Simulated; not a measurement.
# H_i (bond centre, by Se) (0) in a 54-atom cell of ZnSe (F-43m)

How does the lattice of ZnSe (F-43m) respond to H_i (bond centre, by Se) at charge 0, and which states lie at the filling edge? The model is a cell of 54 host atoms with 1 H put in.

Main program and level: unnamed code; plane-wave PAW DFT, r2SCAN; relaxation and single points of a defect supercell.

### Step 1. The starting structure

The cell holds 55 atoms: 27 Zn, 27 Se and 1 H. Its edges and angles: a = 12.017 Å, b = 12.017 Å, c = 12.017 Å, α = 60.0°, β = 60.0°, γ = 60.0°. It derives from ZnSe (space group F-43m). Nearest the centre at fractional (0.375, 0.375, 0.542): H55 at 0.00 Å, Zn29 at 1.23 Å, Se28 at 1.23 Å, Se30 at 3.09 Å, Se24 at 3.09 Å, Se12 at 3.09 Å, Zn45 at 3.09 Å, Zn33 at 3.09 Å.

Coordinates:

```xyz
55
Lattice="0.0000 8.4973 8.4973 8.4973 0.0000 8.4973 8.4973 8.4973 0.0000" Properties=species:S:1:pos:R:3 pbc="T T T"
Zn    0.0000    0.0000    0.0000
Se    1.4162    1.4162    1.4162
Zn    2.8324    2.8324    0.0000
Se    4.2487    4.2487    1.4162
Zn    5.6649    5.6649    0.0000
Se    7.0811    7.0811    1.4162
Zn    2.8324    0.0000    2.8324
Se    4.2487    1.4162    4.2487
Zn    5.6649    2.8324    2.8324
Se    7.0811    4.2487    4.2487
Zn    8.4973    5.6649    2.8324
Se    9.9135    7.0811    4.2487
Zn    5.6649    0.0000    5.6649
Se    7.0811    1.4162    7.0811
Zn    8.4973    2.8324    5.6649
Se    9.9135    4.2487    7.0811
Zn   11.3298    5.6649    5.6649
Se   12.7460    7.0811    7.0811
Zn    0.0000    2.8324    2.8324
Se    1.4162    4.2487    4.2487
Zn    2.8324    5.6649    2.8324
Se    4.2487    7.0811    4.2487
Zn    5.6649    8.4973    2.8324
Se    7.0811    9.9135    4.2487
Zn    2.8324    2.8324    5.6649
Se    4.2487    4.2487    7.0811
Zn    5.6649    5.6649    5.6649
Se    7.0811    7.0811    7.0811
Zn    8.4973    8.4973    5.6649
Se    9.9135    9.9135    7.0811
Zn    5.6649    2.8324    8.4973
Se    7.0811    4.2487    9.9135
Zn    8.4973    5.6649    8.4973
Se    9.9135    7.0811    9.9135
Zn   11.3298    8.4973    8.4973
Se   12.7460    9.9135    9.9135
Zn    0.0000    5.6649    5.6649
Se    1.4162    7.0811    7.0811
Zn    2.8324    8.4973    5.6649
Se    4.2487    9.9135    7.0811
Zn    5.6649   11.3298    5.6649
Se    7.0811   12.7460    7.0811
Zn    2.8324    5.6649    8.4973
Se    4.2487    7.0811    9.9135
Zn    5.6649    8.4973    8.4973
Se    7.0811    9.9135    9.9135
Zn    8.4973   11.3298    8.4973
Se    9.9135   12.7460    9.9135
Zn    5.6649    5.6649   11.3298
Se    7.0811    7.0811   12.7460
Zn    8.4973    8.4973   11.3298
Se    9.9135    9.9135   12.7460
Zn   11.3298   11.3298   11.3298
Se   12.7460   12.7460   12.7460
H     7.7892    7.7892    6.3730
```

The host's dielectric constants go in as inputs: 7.48 for the electrons alone, 10.54 with the ions, computed on the host (DFPT, PBEsol, on the r2SCAN cell), and a cell off the functional's own equilibrium shifts the ionic part.

The cell's shortest repeat is 12.0 Å.

The total moment is held at 1 μB.

### Step 2. Geometry, r2SCAN

Each atom starts 0.05 Å or so off its site in a random direction: a symmetric start keeps its symmetry, and would miss off-centre moves and Jahn–Teller distortions. Forces are taken at one point at (¼, ¼, ¼). The electron count is odd, so at least one spin is unpaired; this run locks the moment at 1 μB.

Contents of q0_M1.relax/input.yaml:

```yaml
crystal:
  lattice:
    - [0.0, 2.8324425, 2.8324425]
    - [2.8324425, 0.0, 2.8324425]
    - [2.8324425, 2.8324425, 0.0]
  atoms:
    - { symbol: Zn, position: [0.0, 0.0, 0.0] }
    - { symbol: Se, position: [0.25, 0.25, 0.25] }
  supercell: [3, 3, 3]
  defects: [{ interstitial: { symbol: H, position: [0.375, 0.375, 0.541667] } }]
basis:
  ecutwfc: 500
  xc_grid: 2
hamiltonian:
  xc: r2scan
  pseudopotentials: { kind: paw, paw: { folder: soft_1 } }
kpoints:
  mp_grid: { grid: [1, 1, 1], shift: [0.25, 0.25, 0.25] }
magnetization:
  spin_polarized: true
  initial_magnetization: 1
  spin_locking: { lock_magnetization: hard }
scf:
  occupations: { method: fixed }
  max_iter: 80
output:
  forces: true
  charged_corrections: { epsilon: 7.48, static_epsilon: 10.54 }
relax:
  f_tol: 0.02
  max_steps: 80
  random_displacement: { amplitude: 0.05, seed: 4426 }
checkpoint:
  write: "../q0_M1.relax.run"
  compress: false
  write_wavefunctions: true
  write_every: 100000
```

On the command line:

```sh
dft run input.yaml --threads 4 --pin off --max-ram 15073MiB --backend cpu --events-out ev --progress --plain --runs-dir out
```

Numbers of over 12 decimals in the logs are rounded to 6 here.

What it wrote:

```text
[... repeated set-up lines and file paths are left out, and long positions are rounded to six places ...]
Warning: This run holds its total moment fixed (magnetization.spin_locking.lock_magnetization: hard) and mixes its density by anderson or broyden (scf.mixing.algorithm, typed or taken by auto). [...]
Engine: dft, aarch64-unknown-linux-gnu
Pseudopotentials: kind: paw
Pseudopotential: Zn, paw, valence charge 12, recommended cutoff 500 eV (meta_gga), soft_1/Zn.paw
Pseudopotential: Se, paw, valence charge 16, recommended cutoff 500 eV (meta_gga), soft_1/Se.paw
Pseudopotential: H, paw, valence charge 1, recommended cutoff 500 eV (meta_gga), soft_1/H.paw
Functional definition: r2SCAN
  parameter k0 = 0.174
  parameter k1 = 0.065
  parameter a1 = 4.9479
  exchange = r2scan_x(k0 = k0, k1 = k1, a1 = a1)
  correlation = r2scan_c
Crystal: 55 atoms, lattice volume = 1227.092 Å³
Basis set: ecut = 500 eV, 30923 PW (Γ), exchange–correlation on 180×180×180 points (8 copies of the dense FFT grid, shifted against one another)
Bands: 455, of which v1, the nominal top of the filled ones, is band 379 counted from 1 (378 counted from 0)
Symmetry: 1 space group operations
k-points: 1
Non-local potential: Zn, projectors of the file, l = 0: 2, l = 1: 2, l = 2: 3, l = 3: 1
Non-local potential: Se, projectors of the file, l = 0: 2, l = 1: 2, l = 2: 3, l = 3: 1
Non-local potential: H, projectors of the file, l = 0: 2, l = 1: 1
PAW form: soft (Blöchl's): semilocal exchange-correlation on the pseudo side does not see the compensation charge
PAW frozen core: Zn, regenerated for the run's functional (the file was generated under x = pbe(κ = 0.804, μ = 0.219515), c = pbe(β = 0.066725))
PAW frozen core: Se, regenerated for the run's functional (the file was generated under x = pbe(κ = 0.804, μ = 0.219515), c = pbe(β = 0.066725))
PAW one-centre angular grid: Zn, 590 points (default); XC on 160 Gauss nodes
PAW one-centre angular grid: Se, 590 points (default); XC on 160 Gauss nodes
PAW one-centre angular grid: H, 302 points (default); XC on 160 Gauss nodes
Initial density: superposition of atomic densities (chi_scale 0.1, normalization cell, long waves kept (reshape's long-wave potential 0.03 eV rms))
Starting moments: Σ|m| = 1 μB on 55 of 55 sites
Initial wavefunctions: pseudopotential atomic-orbital guess
Functional: x = r2scan, c = r2scan; τ floored in thin density (d = 2e-4 eV/Å³)
SCF iter   1: F=—  HF=-237763.988179 eV  |F-HF|=—  |Δ(HF+E_count)|=         —  Δρ=3.71e-2 (↑3.57e-2 ↓3.71e-2)  dr2=3.63e1  dr2_τ=5.90e-2  dr2_m=3.45e-2  M=1.000 μB ∫|m|=1.021 μB  β_m=1.20  ethr=3.10e-3  ⟨swp⟩=5.0  Hψ=2936  notcnv=0  defer=140
preconditioner: auto → Resta (q_TF=auto, 2.517 Å⁻¹)  ε∞=4.3  [insulator: Δε(μ)=0.574 eV  Ē_g=12.832 eV  n_scr=330 (ndim 8)  ℏωp=23.4 eV  f_vac=0.055  ε∞_Penn≈4.3]
spin=Collinear: Resta preconditioning applied to the charge; magnetization (m = ρ↑ − ρ↓) channel mixes plain (no charge-response kernel on spin).
SCF iter   2: F=—  HF=-237757.278490 eV  |F-HF|=—  |Δ(HF+E_count)|=    6.71e0  Δρ=1.93e-2 (↑1.93e-2 ↓1.93e-2)  dr2=1.12e1  dr2_τ=1.80e-2  dr2_m=1.20e-3  M=1.000 μB ∫|m|=1.060 μB  β_m=1.20  ethr=3.10e-3  ⟨swp⟩=2.5  Hψ=1456  notcnv=0  defer=141  κ⁻¹=1.0e0(r=1)
SCF iter   3: F=—  HF=-237755.227306 eV  |F-HF|=—  |Δ(HF+E_count)|=    2.05e0  Δρ=6.59e-3 (↑6.59e-3 ↓6.37e-3)  dr2=1.45e0  dr2_τ=3.41e-3  dr2_m=1.45e-3  M=1.000 μB ∫|m|=1.094 μB  β_m=1.20  ethr=1.49e-3  ⟨swp⟩=3.0  Hψ=1369  notcnv=0  defer=149  κ⁻¹=1.4e-2(r=2)
SCF iter   4: F=—  HF=-237755.054000 eV  |F-HF|=—  |Δ(HF+E_count)|=   1.73e-1  Δρ=2.25e-3 (↑1.84e-3 ↓2.25e-3)  dr2=1.93e-1  dr2_τ=6.22e-4  dr2_m=3.02e-3  M=1.000 μB ∫|m|=1.105 μB  β_m=1.20  ethr=1.92e-4  ⟨swp⟩=3.0  Hψ=1783  notcnv=0  defer=149  κ⁻¹=4.6e-3(r=3)
SCF iter   5: F=—  HF=-237755.209474 eV  |F-HF|=—  |Δ(HF+E_count)|=   1.55e-1  Δρ=1.89e-3 (↑1.89e-3 ↓1.74e-3)  dr2=1.03e-1  dr2_τ=2.48e-4  dr2_m=3.99e-4  M=1.000 μB ∫|m|=1.106 μB  β_m=1.20  ethr=2.55e-5  ⟨swp⟩=3.0  Hψ=1263  notcnv=0  defer=149  κ⁻¹=1.5e-3(r=4)
SCF iter   6: F=—  HF=-237755.184666 eV  |F-HF|=—  |Δ(HF+E_count)|=   2.48e-2  Δρ=8.35e-4 (↑8.12e-4 ↓8.35e-4)  dr2=2.30e-2  dr2_τ=5.02e-5  dr2_m=1.84e-5  M=1.000 μB ∫|m|=1.105 μB  β_m=1.20  ethr=1.36e-5  ⟨swp⟩=3.0  Hψ=1263  notcnv=0  defer=149  κ⁻¹=1.8e-4(r=5)
SCF iter   7: F=—  HF=-237755.167831 eV  |F-HF|=—  |Δ(HF+E_count)|=   1.68e-2  Δρ=3.32e-4 (↑3.04e-4 ↓3.32e-4)  dr2=2.47e-3  dr2_τ=1.58e-5  dr2_m=2.33e-5  M=1.000 μB ∫|m|=1.103 μB  β_m=1.20  ethr=3.04e-6  ⟨swp⟩=2.5  Hψ=1526  notcnv=0  defer=149  κ⁻¹=9.1e-5(r=6)
SCF iter   8: F=—  HF=-237755.171385 eV  |F-HF|=—  |Δ(HF+E_count)|=   3.55e-3  Δρ=2.53e-4 (↑2.53e-4 ↓2.44e-4)  dr2=1.43e-3  dr2_τ=5.10e-6  dr2_m=1.90e-6  M=1.000 μB ∫|m|=1.105 μB  β_m=1.20  ethr=3.26e-7  ⟨swp⟩=3.0  Hψ=1670  notcnv=0  defer=149  κ⁻¹=6.9e-6(r=7)
SCF iter   9: F=—  HF=-237755.174285 eV  |F-HF|=—  |Δ(HF+E_count)|=   2.90e-3  Δρ=1.79e-4 (↑1.73e-4 ↓1.79e-4)  dr2=8.66e-4  dr2_τ=1.74e-6  dr2_m=2.27e-6  M=1.000 μB ∫|m|=1.105 μB  β_m=1.20  ethr=1.89e-7  ⟨swp⟩=2.0  Hψ=1529  notcnv=0  defer=149  κ⁻¹=2.9e-6(r=8)
SCF iter  10: F=—  HF=-237755.174597 eV  |F-HF|=—  |Δ(HF+E_count)|=   3.12e-4  Δρ=8.17e-5 (↑8.17e-5 ↓8.05e-5)  dr2=2.45e-4  dr2_τ=4.06e-7  dr2_m=3.22e-7  M=1.000 μB ∫|m|=1.104 μB  β_m=1.20  ethr=1.14e-7  ⟨swp⟩=2.0  Hψ=1201  notcnv=0  defer=149  κ⁻¹=1.1e-6(r=8)
SCF iter  11: F=—  HF=-237755.174448 eV  |F-HF|=—  |Δ(HF+E_count)|=   1.49e-4  Δρ=4.39e-5 (↑4.29e-5 ↓4.39e-5)  dr2=7.67e-5  dr2_τ=1.41e-7  dr2_m=2.31e-7  M=1.000 μB ∫|m|=1.104 μB  β_m=1.20  ethr=3.23e-8  ⟨swp⟩=2.0  Hψ=1218  notcnv=0  defer=149  κ⁻¹=4.0e-6(r=8)
SCF iter  12: F=—  HF=-237755.174367 eV  |F-HF|=—  |Δ(HF+E_count)|=   8.12e-5  Δρ=1.22e-5 (↑1.22e-5 ↓1.06e-5)  dr2=5.18e-6  dr2_τ=2.44e-8  dr2_m=2.03e-7  M=1.000 μB ∫|m|=1.104 μB  β_m=1.20  ethr=1.32e-9  ⟨swp⟩=3.0  Hψ=3362  notcnv=0  κ⁻¹=1.2e-5(r=8)
SCF iter  13: F=-237755.174366 eV  HF=-237755.174365 eV  |F-HF|=1.26e-6  |Δ(HF+E_count)|=   1.55e-6  Δρ=1.06e-5 (↑1.06e-5 ↓1.04e-5)  dr2=2.20e-6  dr2_τ=4.16e-9  dr2_m=1.14e-8  M=1.000 μB ∫|m|=1.104 μB  ethr=6.84e-10  ⟨swp⟩=4.0  Hψ=2919  notcnv=0
SCF 1 converged in 13 iterations: F = -237755.174366 eV  dr2 = 2.20e-6
  greatest PAW one-centre occupation: 1.000 electrons in one spin orbital (limit 2), on the Se atom at site 27 (counted from 0), in its partial waves of l = 2
relax step   1: F+E_penalty+E_count = -237755.17436638 eV  Δ(F+E_penalty+E_count) = +0.000e0 eV  max|allowed force component| = 7.054e0 eV/Å  Δτ_max = 0.0000 Å  (13 SCF iters, dr2 threshold 1.00e-5 eV, accepted)
[...]
SCF iter   1: F=—  HF=-237759.430819 eV  |F-HF|=—  |Δ(HF+E_count)|=         —  Δρ=2.38e-4 (↑2.38e-4 ↓2.28e-4)  dr2=1.67e-3  dr2_τ=8.39e-4  dr2_m=4.02e-5  M=1.000 μB ∫|m|=1.141 μB  β_m=1.20  ethr=1.35e-6  ⟨swp⟩=6.5  Hψ=2511  notcnv=0  defer=149
SCF iter   2: F=—  HF=-237759.434641 eV  |F-HF|=—  |Δ(HF+E_count)|=   3.82e-3  Δρ=1.55e-4 (↑1.52e-4 ↓1.55e-4)  dr2=5.17e-4  dr2_τ=1.89e-6  dr2_m=2.11e-6  M=1.000 μB ∫|m|=1.141 μB  β_m=1.20  ethr=2.21e-7  ⟨swp⟩=3.0  Hψ=1936  notcnv=0  defer=149  κ⁻¹=1.0e0(r=1)
SCF iter   3: F=—  HF=-237759.434622 eV  |F-HF|=—  |Δ(HF+E_count)|=   1.95e-5  Δρ=9.92e-5 (↑9.92e-5 ↓9.90e-5)  dr2=2.03e-4  dr2_τ=5.29e-7  dr2_m=1.49e-7  M=1.000 μB ∫|m|=1.141 μB  β_m=1.20  ethr=6.82e-8  ⟨swp⟩=2.0  Hψ=1528  notcnv=0  defer=147  κ⁻¹=5.1e-2(r=2)
SCF iter   4: F=—  HF=-237759.434637 eV  |F-HF|=—  |Δ(HF+E_count)|=   1.53e-5  Δρ=2.66e-5 (↑2.66e-5 ↓2.47e-5)  dr2=1.88e-5  dr2_τ=5.08e-8  dr2_m=2.23e-7  M=1.000 μB ∫|m|=1.141 μB  β_m=1.20  ethr=2.69e-8  ⟨swp⟩=2.0  Hψ=1529  notcnv=0  defer=140  κ⁻¹=2.8e-3(r=3)
SCF iter   5: F=—  HF=-237759.435324 eV  |F-HF|=—  |Δ(HF+E_count)|=   6.87e-4  Δρ=1.52e-5 (↑1.31e-5 ↓1.52e-5)  dr2=7.64e-6  dr2_τ=1.31e-8  dr2_m=7.98e-8  M=1.000 μB ∫|m|=1.141 μB  β_m=1.20  ethr=2.48e-9  ⟨swp⟩=2.5  Hψ=1528  notcnv=0  defer=140  κ⁻¹=1.4e-3(r=4)
SCF iter   6: F=—  HF=-237759.435327 eV  |F-HF|=—  |Δ(HF+E_count)|=   2.85e-6  Δρ=5.86e-6 (↑5.86e-6 ↓5.06e-6)  dr2=1.41e-6  dr2_τ=2.57e-9  dr2_m=4.03e-8  M=1.000 μB ∫|m|=1.141 μB  β_m=1.20  ethr=1.01e-9  ⟨swp⟩=2.0  Hψ=1527  notcnv=0  defer=140  κ⁻¹=3.8e-4(r=5)
SCF iter   7: F=—  HF=-237759.435327 eV  |F-HF|=—  |Δ(HF+E_count)|=   2.08e-7  Δρ=2.22e-6 (↑2.22e-6 ↓2.07e-6)  dr2=3.16e-7  dr2_τ=5.85e-10  dr2_m=1.59e-9  M=1.000 μB ∫|m|=1.141 μB  β_m=1.20  ethr=1.86e-10  ⟨swp⟩=2.5  Hψ=1339  notcnv=0  defer=140  κ⁻¹=6.8e-5(r=6)
SCF iter   8: F=—  HF=-237759.435327 eV  |F-HF|=—  |Δ(HF+E_count)|=   1.04e-7  Δρ=1.33e-6 (↑1.21e-6 ↓1.33e-6)  dr2=7.75e-8  dr2_τ=1.98e-10  dr2_m=1.42e-9  M=1.000 μB ∫|m|=1.141 μB  β_m=1.20  ethr=1.32e-11  ⟨swp⟩=4.5  Hψ=2865  notcnv=0  κ⁻¹=1.8e-5(r=7)
SCF iter   9: F=-237759.435327 eV  HF=-237759.435327 eV  |F-HF|=4.69e-9  |Δ(HF+E_count)|=   6.20e-8  Δρ=7.88e-7 (↑7.88e-7 ↓7.66e-7)  dr2=1.89e-8  dr2_τ=4.44e-11  dr2_m=1.19e-10  M=1.000 μB ∫|m|=1.141 μB  ethr=1.02e-11  ⟨swp⟩=4.0  Hψ=2650  notcnv=0
SCF 7 converged in 9 iterations: F = -237759.435327 eV  dr2 = 1.89e-8
relax step   7: F+E_penalty+E_count = -237759.43532702 eV  Δ(F+E_penalty+E_count) = -8.215e-4 eV  max|allowed force component| = 7.772e-3 eV/Å  Δτ_max = 0.0126 Å  (9 SCF iters, accepted)
NSCF: frozen V_eff on 1 k-points
the band table was solved once a step of the walk had ended and its energy, with any forces and stress, was formed, with the checks that follow a solve (3303 applications of the Hamiltonian). They found nothing against the state; [...]
iter 1 solved again at ethr=2.49e-12 eV; its pass at ethr=3.10e-3 eV (dr2=1.88e-8 eV) is discarded
SCF iter   1: F=—  HF=-237759.435327 eV  |F-HF|=—  |Δ(HF+E_count)|=         —  Δρ=7.88e-7 (↑7.88e-7 ↓7.65e-7)  dr2=1.88e-8  dr2_τ=4.43e-11  dr2_m=1.20e-10  M=1.000 μB ∫|m|=1.141 μB  β_m=1.20  ethr=2.49e-12  ⟨swp⟩=3.0  Hψ=3071  notcnv=0
SCF iter   2: F=-237759.435327 eV  HF=-237759.435327 eV  |F-HF|=3.64e-9  |Δ(HF+E_count)|=   2.76e-9  Δρ=5.83e-7 (↑5.83e-7 ↓5.79e-7)  dr2=1.18e-8  dr2_τ=2.44e-11  dr2_m=7.57e-12  M=1.000 μB ∫|m|=1.141 μB  ethr=2.49e-12  ⟨swp⟩=3.0  Hψ=1677  notcnv=0
SCF 8 converged in 2 iterations: F = -237759.435327 eV  dr2 = 1.18e-8
NSCF: frozen V_eff on 1 k-points
the band table was solved once a step of the walk had ended and its energy, with any forces and stress, was formed, with the checks that follow a solve (2389 applications of the Hamiltonian). They found nothing against the state; [...]
SCF converged after 2 iterations
Stability not checked: this state was not tested for a lower state beside it, because the mixer in use, unlike msr1, does not test its closes by its own steps (another_mixer; see scf.mixing.algorithm and scf.lower_state_search)
Magnetization: 1.0000 μB (379.0000 up, 378.0000 down)
Absolute magnetization: 1.1459 μB (∫|ρ↑−ρ↓|, with the PAW one-centre terms)
Spin contamination: 0.0043 ħ² per cell (⟨S²⟩ above its minimum at these occupations)
Per-site moments (μB) at R_I (Å): [(2.4168440334883976e-5, 1.007334), (0.000560897, 1.007334), (-2.338256383606282e-5, 1.009321), [... 52 left out ...]
Free energy (F): -237759.435327 eV
Harris-Foulkes:  -237759.435327 eV  (|F-HF|=3.64e-9)
Internal energy: -237759.435327 eV  (E = F + TS)
E sigma→0 (E₀):  -237759.435327 eV
Fermi energy:    7.684014 (↑ 7.684014, ↓ 6.215681) eV
--- Per-component energies (eV) ---
  E_band       = -10933.859582
  E_kinetic    = 6972.224244
  E_local      = -131100.021600  (includes V_loc(G=0)·N_el)
  E_nonlocal   = 12760.244951
  E_hartree    = 60724.648754
  E_xc         = -4079.912694
  E_vxc        = -4023.049001  (∫ρ·V_xc dr)
  E_paw        = -109573.956874  (= ΣΔE_a)
  E_vpaw       = -17192.954632  (= ΣTr[D̂ρ^β])
  E_aug_tail   = 0.001847  (compensation charges beyond the density's cutoff)
  E_vtau       = 200.397734  (kinetic-family band-sum trace: ∫τ·v_τ [+ j·A + Jᵃ·Aᵃ] dr)
  E_ewald      = -73410.084780
  E_core_change = -52.579175  (= ΣΔE_core)
  E_smearing   = -0.000000  (= −TS)
  E_closure    = -0.000000  (closes the sum)
  Σ components = -237759.435327   (vs F -237759.435327, Δ=0.00e0)
--- Forces (eV/Å), atoms counted from 1 ---
  atom   1  Zn    -0.00148619    -0.00149316     0.00132917
  atom   2  Se     0.00112252     0.00015513    -0.00236811
  [... 9 atoms left out ...]
  atom  12  Se    -0.00068533     0.00510097    -0.00329273
  [... 11 atoms left out ...]
  atom  24  Se     0.00379115    -0.00021090    -0.00103481
  [... 2 atoms left out ...]
  atom  27  Zn    -0.00383044    -0.00543427     0.00395318
  atom  28  Se     0.00433502     0.00464602     0.00276788
  atom  29  Zn     0.00512816     0.00469839    -0.00321148
  atom  30  Se    -0.00065222     0.00235348    -0.00316218
  [... 2 atoms left out ...]
  atom  33  Zn    -0.00331579    -0.00332033    -0.00148589
  [... 11 atoms left out ...]
  atom  45  Zn    -0.00165664    -0.00335347     0.00019507
  [... 1 atom left out ...]
  atom  47  Zn    -0.00483970    -0.00332956     0.00366827
  [... 7 atoms left out ...]
  atom  55  H     -0.00710581    -0.00671000     0.00169402
  max |Σ_I F_I| component: 5.71e-4 eV/Å
--- Band table (eV) ---
  k-point 0 ↑: bands = ["-41.4179", "-41.3893", "-41.3783", "-41.3202", [... 447 left out ...] "14.3732", "14.4151", "14.4703", "14.4911"]
  k-point 0 ↓: bands = ["-41.3283", "-41.3204", "-41.3203", "-41.3168", [... 447 left out ...] "14.3849", "14.4379", "14.4841", "14.4999"]
--- Relaxed structure (7 steps of the walk, 7 accepted, 0 SCFs on fresh bases) ---
  F+E_penalty+E_count = -237759.43532702 eV   max|allowed force component| = 7.772e-3 eV/Å
  atoms:
    - { symbol: Zn, position: [-0.000553, 0.000228, 0.003271] }
    - { symbol: Se, position: [0.081517, 0.082264, 0.088043] }
    [... 9 atoms left out ...]
    - { symbol: Se, position: [0.075497, 0.417180, 0.758037] }
    [... 11 atoms left out ...]
    - { symbol: Se, position: [0.416404, 0.076248, 0.758036] }
    [... 2 atoms left out ...]
    - { symbol: Zn, position: [0.332824, 0.333491, 0.322481] }
    - { symbol: Se, position: [0.436412, 0.437194, 0.357542] }
    - { symbol: Zn, position: [0.320300, 0.321042, 0.700686] }
    - { symbol: Se, position: [0.416409, 0.417176, 0.752512] }
    [... 2 atoms left out ...]
    - { symbol: Zn, position: [0.331863, 0.679126, 0.325478] }
    [... 11 atoms left out ...]
    - { symbol: Zn, position: [0.678333, 0.332553, 0.325453] }
    [... 1 atom left out ...]
    - { symbol: Zn, position: [0.666125, 0.332574, 0.668280] }
    [... 7 atoms left out ...]
    - { symbol: H, position: [0.368582, 0.369409, 0.533906] }
```

Wall time 13 min (4 threads of Arm Neoverse V2, shared host); peak memory 8 GiB.

Relaxation path:

| step | energy less that of the first step (eV) | largest force component (eV/Å) |
| --- | --- | --- |
| 1 | 0.0000 | 7.0541 |
| 2 | -2.8393 | 3.1743 |
| 3 | -4.0311 | 1.0974 |
| 4 | -4.2478 | 0.1935 |
| 5 | -4.2576 | 0.0885 |
| 6 | -4.2601 | 0.0367 |
| 7 | -4.2610 | 0.0078 |

The atoms that moved most (Å, from the sites as typed, ahead of the random displacement, the mean shift of all atoms taken out):

| atom | dx | dy | dz | length |
| --- | --- | --- | --- | --- |
| Se28 | -0.334 | -0.334 | 0.343 | 0.583 |
| Zn29 | 0.179 | 0.179 | -0.215 | 0.332 |
| H55 | -0.119 | -0.120 | -0.102 | 0.197 |
| Zn27 | -0.097 | -0.096 | -0.003 | 0.136 |
| Zn33 | 0.033 | -0.079 | 0.094 | 0.127 |
| Zn45 | -0.079 | 0.033 | 0.093 | 0.126 |
| Se26 | -0.068 | -0.068 | 0.018 | 0.098 |
| Se24 | 0.002 | 0.067 | -0.062 | 0.091 |

The largest force component ends at 0.0078 eV/Å, within the tolerance of 0.02 eV/Å. The energy fell by 4.26 eV, counted from the randomly displaced start.

Neighbours of H55 at the end:

```
atom  distance (Å)
Zn29         1.643
Se28         1.741
Zn27         3.033
Se12         3.166
Se24         3.167
Zn33         3.234
Zn45         3.235
Se30         3.303
```

(Part 1 of 2 ends here.)

[Logs are printed without paths, hosts, clocks, repeated set-up lines and the standing remarks that a program may print on its own settings, such as how far it seeks lower states.]

[Hosts, paths, dates, database ids (printed as entryN), source tags and the programs' standing remarks are cut or masked in the printed files.]

[A defect's name tells the site on which it was built; relaxed atoms can leave that site.]

[For some hosts the program warned that the k-mesh of the response run may be too coarse for force constants and the static dielectric constant; such warnings are not shown here.]
